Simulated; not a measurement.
# The complex Mg_Al-H in AlN (P6_3mc) at charge 0

One charge state (0) of a complex in AlN (P6_3mc), run in a cell of 192 host atoms with 1 Mg put on a site of the host and 1 H added.

Main program and level: unnamed code; plane-wave PAW DFT, LDA; relaxation and single points of a defect supercell.

### Step 1. The starting structure

The cell holds 193 atoms: 95 Al, 96 N, 1 Mg and 1 H. Cell: a = 12.355 Å, b = 12.355 Å, c = 14.830 Å, α = 90.0°, β = 90.0°, γ = 120.0°. It derives from AlN (space group P6_3mc). Nearest the centre at fractional (0.417, 0.333, 0.499): Mg65 at 0.00 Å, N55 at 1.88 Å, N115 at 1.88 Å, N67 at 1.88 Å, N68 at 1.89 Å, H193 at 2.90 Å, Al110 at 3.05 Å, Al50 at 3.05 Å.

Screening for the image-charge correction: ε∞ = (4.50, 4.50, 4.73), ε0 = (8.21, 8.21, 9.77), from a response run on this crystal (DFPT, PBEsol) at that run's own cell.

The cell's shortest repeat is 12.4 Å.

### Step 2. Relaxation, LDA

Each atom starts 0.05 Å or so off its site in a random direction: a symmetric start keeps its symmetry, and would miss off-centre moves and Jahn–Teller distortions. Forces are taken at the zone centre alone.

Input file q0.relax_smeared/input.yaml:

```yaml
crystal:
  lattice:
    - [3.08877114, 0.0, 0.0]
    - [-1.54438557, 2.67495427, 0.0]
    - [0.0, 0.0, 4.94327145]
  atoms:
    - { symbol: Al, position: [0.66666667, 0.33333333, 0.49700755] }
    - { symbol: Al, position: [0.33333333, 0.66666667, 0.99700755] }
    - { symbol: "N", position: [0.33333333, 0.66666667, 0.37899245] }
    - { symbol: "N", position: [0.66666667, 0.33333333, 0.87899245] }
  supercell: [4, 4, 3]
  defects:
    - { substitution: { at: 64, symbol: Mg } }
    - { interstitial: { symbol: H, position: [0.287955, 0.075909, 0.438249] } }
basis:
  ecutwfc: 420
  xc_grid: 2
hamiltonian:
  xc: lda
kpoints:
  mp_grid: { grid: [1, 1, 1] }
scf:
  occupations: { method: fermi_dirac, width: 0.01 }
  max_iter: 60
output:
  forces: true
  charged_corrections:
    epsilon: [4.5, 4.5, 4.73]
    static_epsilon: [8.21, 8.21, 9.77]
    defect_position: [0.416667, 0.333333, 0.499003]
relax:
  f_tol: 0.01
  max_steps: 80
  random_displacement: { amplitude: 0.05, seed: 7 }
checkpoint:
  write: "../q0.relax_smeared.run"
  compress: false
  write_wavefunctions: true
  write_every: 100000
```

Started as:

```bash
$ dft run input.yaml --threads 4 --pin off --max-ram 14131MiB --backend cpu --events-out ev --progress --plain --runs-dir out
```

Numbers of over 12 decimals in the logs are rounded to 6 here.

What it wrote:

```text
[... repeated set-up lines and file paths are left out, and long positions are rounded to six places ...]
Engine: dft, aarch64-unknown-linux-gnu
Pseudopotentials: kind: paw
Pseudopotential: Al, paw, valence charge 3, recommended cutoff 420 eV (normal), Al.paw
Pseudopotential: N, paw, valence charge 5, recommended cutoff 420 eV (normal), N.paw
Pseudopotential: Mg, paw, valence charge 10, recommended cutoff 420 eV (normal), Mg.paw
Pseudopotential: H, paw, valence charge 1, recommended cutoff 420 eV (normal), H.paw
Functional definition: SPW92
  exchange = slater_x
  correlation = pw_c
Crystal: 193 atoms, lattice volume = 1960.459 Å³
Basis set: ecut = 420 eV, 38359 PW (Γ), exchange–correlation on 180×180×200 points (8 copies of the dense FFT grid, shifted against one another)
Bands: 581, of which v1, the nominal top of the filled ones, is band 388 counted from 1 (387 counted from 0)
Symmetry: 1 space group operations
k-points: 1
Non-local potential: Al, projectors of the file, l = 0: 2, l = 1: 2, l = 2: 1
Non-local potential: N, projectors of the file, l = 0: 2, l = 1: 2, l = 2: 1
Non-local potential: Mg, projectors of the file, l = 0: 3, l = 1: 2, l = 2: 1
Non-local potential: H, projectors of the file, l = 0: 2, l = 1: 1
PAW form: soft (Blöchl's): semilocal exchange-correlation on the pseudo side does not see the compensation charge
PAW frozen core: Al, regenerated for the run's functional, and the local potential with it (the file was generated under x = pbe(κ = 0.804, μ = 0.219515), c = pbe(β = 0.066725))
PAW frozen core: N, regenerated for the run's functional, and the local potential with it (the file was generated under x = pbe(κ = 0.804, μ = 0.219515), c = pbe(β = 0.066725))
PAW frozen core: Mg, regenerated for the run's functional, and the local potential with it (the file was generated under x = pbe(κ = 0.804, μ = 0.219515), c = pbe(β = 0.066725))
PAW one-centre angular grid: Al, 110 points (default); XC on 64 Gauss nodes
PAW one-centre angular grid: N, 110 points (default); XC on 64 Gauss nodes
PAW one-centre angular grid: Mg, 110 points (default); XC on 64 Gauss nodes
PAW one-centre angular grid: H, 110 points (default); XC on 64 Gauss nodes
Initial density: superposition of atomic densities (neutral atoms: chi_scale 0, normalization atom), corrected by the library's trained network
Initial wavefunctions: pseudopotential atomic-orbital guess
Functional: x = slater, c = lda
SCF iter   1: F=—  HF=-86820.446756 eV  |F-HF|=—  |Δ(HF+E_count)|=         —  Δρ=8.58e-3  dr2=1.68e0  ethr=1.77e-3  ⟨swp⟩=6.0  Hψ=2645  notcnv=0  defer=88
preconditioner: auto → Resta (q_TF=auto, 2.338 Å⁻¹)  ε∞=4.2  [insulator: Δε(μ)=4.111 eV  Ē_g=13.076 eV  σ=0.010 eV  W_gap=1.00  n_scr=424 (ndim 8)  ℏωp=23.2 eV  f_vac=0.000  D(μ)=0.00/eV (n_scr^D=0)  ε∞_Penn≈4.2]
SCF iter   2: F=—  HF=-86819.972119 eV  |F-HF|=—  |Δ(HF+E_count)|=   4.75e-1  Δρ=3.51e-3  dr2=2.77e-1  ethr=2.17e-4  ⟨swp⟩=2.0  Hψ=1057  notcnv=0  defer=185
SCF iter   3: F=—  HF=-86819.883484 eV  |F-HF|=—  |Δ(HF+E_count)|=   8.86e-2  Δρ=8.13e-4  dr2=1.61e-2  ethr=3.57e-5  ⟨swp⟩=2.0  Hψ=786  notcnv=0  defer=186
SCF iter   4: F=—  HF=-86819.877835 eV  |F-HF|=—  |Δ(HF+E_count)|=   5.65e-3  Δρ=1.21e-4  dr2=8.98e-4  ethr=2.07e-6  ⟨swp⟩=2.0  Hψ=789  notcnv=0  defer=186
SCF iter   5: F=—  HF=-86819.877796 eV  |F-HF|=—  |Δ(HF+E_count)|=   3.99e-5  Δρ=4.04e-5  dr2=6.69e-5  ethr=1.16e-7  ⟨swp⟩=2.0  Hψ=770  notcnv=0  defer=186
SCF iter   6: F=—  HF=-86819.877774 eV  |F-HF|=—  |Δ(HF+E_count)|=   2.21e-5  Δρ=1.25e-5  dr2=6.38e-6  ethr=8.62e-9  ⟨swp⟩=2.0  Hψ=783  notcnv=0  defer=186
SCF iter   7: F=-86819.877771 eV  HF=-86819.877772 eV  |F-HF|=3.82e-7  |Δ(HF+E_count)|=   1.83e-6  Δρ=2.69e-6  dr2=4.33e-7  ethr=3.22e-10  ⟨swp⟩=4.0  Hψ=1479  notcnv=0
SCF 1 converged in 7 iterations: F = -86819.877771 eV  dr2 = 4.33e-7
  greatest PAW one-centre occupation: 1.001 electrons in one spin orbital (limit 2), on the Mg atom at site 64 (counted from 0), in its partial waves of l = 1
relax step   1: F+E_penalty+E_count = -86819.87777130 eV  Δ(F+E_penalty+E_count) = +0.000e0 eV  max|allowed force component| = 4.753e0 eV/Å  Δτ_max = 0.0000 Å  (7 SCF iters, dr2 threshold 2.50e-6 eV, accepted)
[... the SCF cycles and remarks between the steps are left out from here to the last step ...]
relax step   2: F+E_penalty+E_count = -86824.64183103 eV  Δ(F+E_penalty+E_count) = -4.764e0 eV  max|allowed force component| = 1.721e0 eV/Å  Δτ_max = 0.1682 Å  (6 SCF iters, dr2 threshold 1.00e-4 eV, accepted)
relax step   3: F+E_penalty+E_count = -86826.70325022 eV  Δ(F+E_penalty+E_count) = -2.061e0 eV  max|allowed force component| = 8.389e-1 eV/Å  Δτ_max = 0.2000 Å  (6 SCF iters, dr2 threshold 1.00e-4 eV, accepted)
relax step   4: F+E_penalty+E_count = -86826.73797193 eV  Δ(F+E_penalty+E_count) = -3.472e-2 eV  max|allowed force component| = 4.653e-1 eV/Å  Δτ_max = 0.0997 Å  (6 SCF iters, dr2 threshold 9.22e-5 eV, accepted)
relax step   5: F+E_penalty+E_count = -86826.76829373 eV  Δ(F+E_penalty+E_count) = -3.032e-2 eV  max|allowed force component| = 7.189e-2 eV/Å  Δτ_max = 0.0426 Å  (6 SCF iters, dr2 threshold 5.15e-5 eV, accepted)
relax step   6: F+E_penalty+E_count = -86826.76954906 eV  Δ(F+E_penalty+E_count) = -1.255e-3 eV  max|allowed force component| = 6.018e-2 eV/Å  Δτ_max = 0.0318 Å  (6 SCF iters, dr2 threshold 3.23e-7 eV, accepted)
relax step   7: F+E_penalty+E_count = -86826.77021200 eV  Δ(F+E_penalty+E_count) = -6.629e-4 eV  max|allowed force component| = 1.961e-2 eV/Å  Δτ_max = 0.0074 Å  (6 SCF iters, dr2 threshold 2.26e-7 eV, accepted)
SCF iter   1: F=—  HF=-86826.770052 eV  |F-HF|=—  |Δ(HF+E_count)|=         —  Δρ=5.35e-5  dr2=1.17e-4  ethr=6.94e-8  ⟨swp⟩=4.0  Hψ=1337  notcnv=0  defer=183
SCF iter   2: F=—  HF=-86826.770053 eV  |F-HF|=—  |Δ(HF+E_count)|=   1.02e-6  Δρ=2.72e-5  dr2=4.15e-5  ethr=1.50e-8  ⟨swp⟩=1.0  Hψ=669  notcnv=0  defer=183
SCF iter   3: F=—  HF=-86826.770310 eV  |F-HF|=—  |Δ(HF+E_count)|=   2.58e-4  Δρ=4.78e-6  dr2=3.01e-6  ethr=5.35e-9  ⟨swp⟩=2.0  Hψ=782  notcnv=0  defer=183
SCF iter   4: F=—  HF=-86826.770309 eV  |F-HF|=—  |Δ(HF+E_count)|=   8.08e-7  Δρ=2.63e-6  dr2=4.99e-7  ethr=3.88e-10  ⟨swp⟩=2.0  Hψ=570  notcnv=0  defer=183
iter 5 did not close the SCF: its close was put off for the readings that it lacked (scf_convergence_deferred on its scf_iter line)
SCF iter   5: F=-86826.770309 eV  HF=-86826.770309 eV  |F-HF|=1.09e-8  |Δ(HF+E_count)|=   1.41e-7  Δρ=6.64e-7  dr2=1.41e-8  ethr=6.43e-11  ⟨swp⟩=2.0  Hψ=683  notcnv=0  defer=183
SCF iter   6: F=-86826.770309 eV  HF=-86826.770309 eV  |F-HF|=1.09e-9  |Δ(HF+E_count)|=   3.61e-9  Δρ=2.36e-7  dr2=1.33e-9  ethr=1.82e-12  ⟨swp⟩=2.0  Hψ=1369  notcnv=0
SCF 8 converged in 6 iterations: F = -86826.770309 eV  dr2 = 1.33e-9
relax step   8: F+E_penalty+E_count = -86826.77030927 eV  Δ(F+E_penalty+E_count) = -9.728e-5 eV  max|allowed force component| = 4.287e-3 eV/Å  Δτ_max = 0.0012 Å  (6 SCF iters, accepted)
NSCF: frozen V_eff on 1 k-points
the band table was solved once a step of the walk had ended and its energy, with any forces and stress, was formed, with the checks that follow a solve (2403 applications of the Hamiltonian). They found nothing against the state; [...]
SCF converged after 6 iterations
Free energy (F): -86826.770309 eV
Harris-Foulkes:  -86826.770309 eV  (|F-HF|=1.09e-9)
Internal energy: -86826.770309 eV  (E = F + TS)
E sigma→0 (E₀):  -86826.770309 eV
Fermi energy:    9.356000 eV
--- Per-component energies (eV) ---
  E_band       = 1108.138525
  E_kinetic    = 15422.935278
  E_local      = -23260.888403  (includes V_loc(G=0)·N_el)
  E_nonlocal   = 5620.163925
  E_hartree    = 8055.786568
  E_xc         = -9682.373157
  E_vxc        = -10381.976557  (∫ρ·V_xc dr)
  E_paw        = -53792.078615  (= ΣΔE_a)
  E_vpaw       = -2403.676617  (= ΣTr[D̂ρ^β])
  E_aug_tail   = 0.007542  (compensation charges beyond the density's cutoff)
  E_ewald      = -29203.451225
  E_core_change = 13.127778  (= ΣΔE_core)
  E_smearing   = -0.000000  (= −TS)
  E_closure    = -0.000000  (closes the sum)
  Σ components = -86826.770309   (vs F -86826.770309, Δ=0.00e0)
--- Forces (eV/Å), atoms counted from 1 ---
  atom   1  Al     0.00069240    -0.00044788     0.00012908
  atom   2  Al    -0.00045789    -0.00098249    -0.00167217
  [... 47 atoms left out ...]
  atom  50  Al    -0.00030758    -0.00017990    -0.00243730
  [... 3 atoms left out ...]
  atom  54  Al     0.00011136    -0.00109309     0.00047083
  atom  55  N      0.00198040     0.00428723     0.00358392
  [... 9 atoms left out ...]
  atom  65  Mg    -0.00002393    -0.00171743    -0.00165637
  [... 1 atom left out ...]
  atom  67  N      0.00025839     0.00046105     0.00230234
  atom  68  N     -0.00041659     0.00083133     0.00189373
  [... 41 atoms left out ...]
  atom 110  Al    -0.00080881    -0.00001466    -0.00202459
  [... 3 atoms left out ...]
  atom 114  Al    -0.00010413    -0.00022354    -0.00008983
  atom 115  N      0.00049451     0.00091321     0.00231225
  [... 77 atoms left out ...]
  atom 193  H     -0.00011749    -0.00280585    -0.00127755
  max |Σ_I F_I| component: 4.08e-6 eV/Å
--- Band table (eV) ---
  k-point 0: bands = ["-64.6871", "-32.1703", "-32.1101", "-32.1004", [... 573 left out ...] "17.7954", "17.9041", "17.9784", "17.9813"]
--- Relaxed structure (8 steps of the walk, 8 accepted, 0 SCFs on fresh bases) ---
  F+E_penalty+E_count = -86826.77030927 eV   max|allowed force component| = 4.287e-3 eV/Å
  atoms:
    - { symbol: Al, position: [0.165806, 0.083464, 0.164193] }
    - { symbol: Al, position: [0.083449, 0.167735, 0.331743] }
    [... 47 atoms left out ...]
    - { symbol: Al, position: [0.334596, 0.169016, 0.322974] }
    [... 3 atoms left out ...]
    - { symbol: Al, position: [0.333577, 0.166994, 0.668579] }
    - { symbol: N, position: [0.321632, 0.143129, 0.453144] }
    [... 9 atoms left out ...]
    - { symbol: Mg, position: [0.415983, 0.331813, 0.496946] }
    [... 1 atom left out ...]
    - { symbol: N, position: [0.327186, 0.420547, 0.456951] }
    - { symbol: N, position: [0.415589, 0.331015, 0.633303] }
    [... 41 atoms left out ...]
    - { symbol: Al, position: [0.586327, 0.418626, 0.332577] }
    [... 3 atoms left out ...]
    - { symbol: Al, position: [0.582385, 0.415891, 0.665921] }
    - { symbol: N, position: [0.593511, 0.420541, 0.456951] }
    [... 77 atoms left out ...]
    - { symbol: H, position: [0.274860, 0.049582, 0.432731] }
```

The job ended after 4.1 min (4 threads of Arm Neoverse V1, shared host; peak memory 3.3 GiB; 16 min of CPU time).

Relaxation path:

```
step  energy less that of the first step (eV)  largest force component (eV/Å)
   1                                   0.0000                          4.7529
   2                                  -4.7641                          1.7206
   3                                  -6.8255                          0.8389
   4                                  -6.8602                          0.4653
   5                                  -6.8905                          0.0719
   6                                  -6.8918                          0.0602
   7                                  -6.8924                          0.0196
   8                                  -6.8925                          0.0043
```

The atoms that moved most (Å, from the sites as typed, ahead of the random displacement):

| atom | dx | dy | dz | length |
| --- | --- | --- | --- | --- |
| H193 | 0.000 | -0.283 | -0.082 | 0.295 |
| N55 | 0.000 | -0.253 | -0.097 | 0.271 |
| Al50 | 0.000 | 0.024 | -0.139 | 0.141 |
| Al5 | -0.111 | -0.019 | 0.063 | 0.130 |
| Al53 | 0.111 | -0.019 | 0.063 | 0.129 |
| N67 | -0.101 | 0.040 | -0.041 | 0.116 |
| N115 | 0.101 | 0.040 | -0.041 | 0.116 |
| N68 | 0.000 | -0.026 | 0.103 | 0.106 |

The largest force component ends at 0.0043 eV/Å, within the tolerance of 0.01 eV/Å. The energy fell by 6.89 eV, counted from the randomly displaced start.

Neighbours of the ideal centre at the end:

```csv
atom,distance (Å)
Mg65,0.035
N67,1.991
N68,1.992
N115,1.992
N55,2.146
Al66,3.044
Al114,3.045
N64,3.052
Al62,3.063
Al110,3.064
Al54,3.081
Al77,3.085
Al125,3.086
Al17,3.107
Al113,3.109
```

Neighbours of the added atoms: H193: N55 1.05, Al5 1.99, Al53 1.99 Å.

(Part 1 of 2 ends here.)

[Logs are printed without paths, hosts, clocks, repeated set-up lines and the standing remarks that a program may print on its own settings, such as how far it seeks lower states.]

[Hosts, paths, dates, database ids (printed as entryN), source tags and the programs' standing remarks are cut or masked in the printed files.]

[A defect's name tells the site on which it was built; relaxed atoms can leave that site.]

[For some hosts the program warned that the k-mesh of the response run may be too coarse for force constants and the static dielectric constant; such warnings are not shown here.]
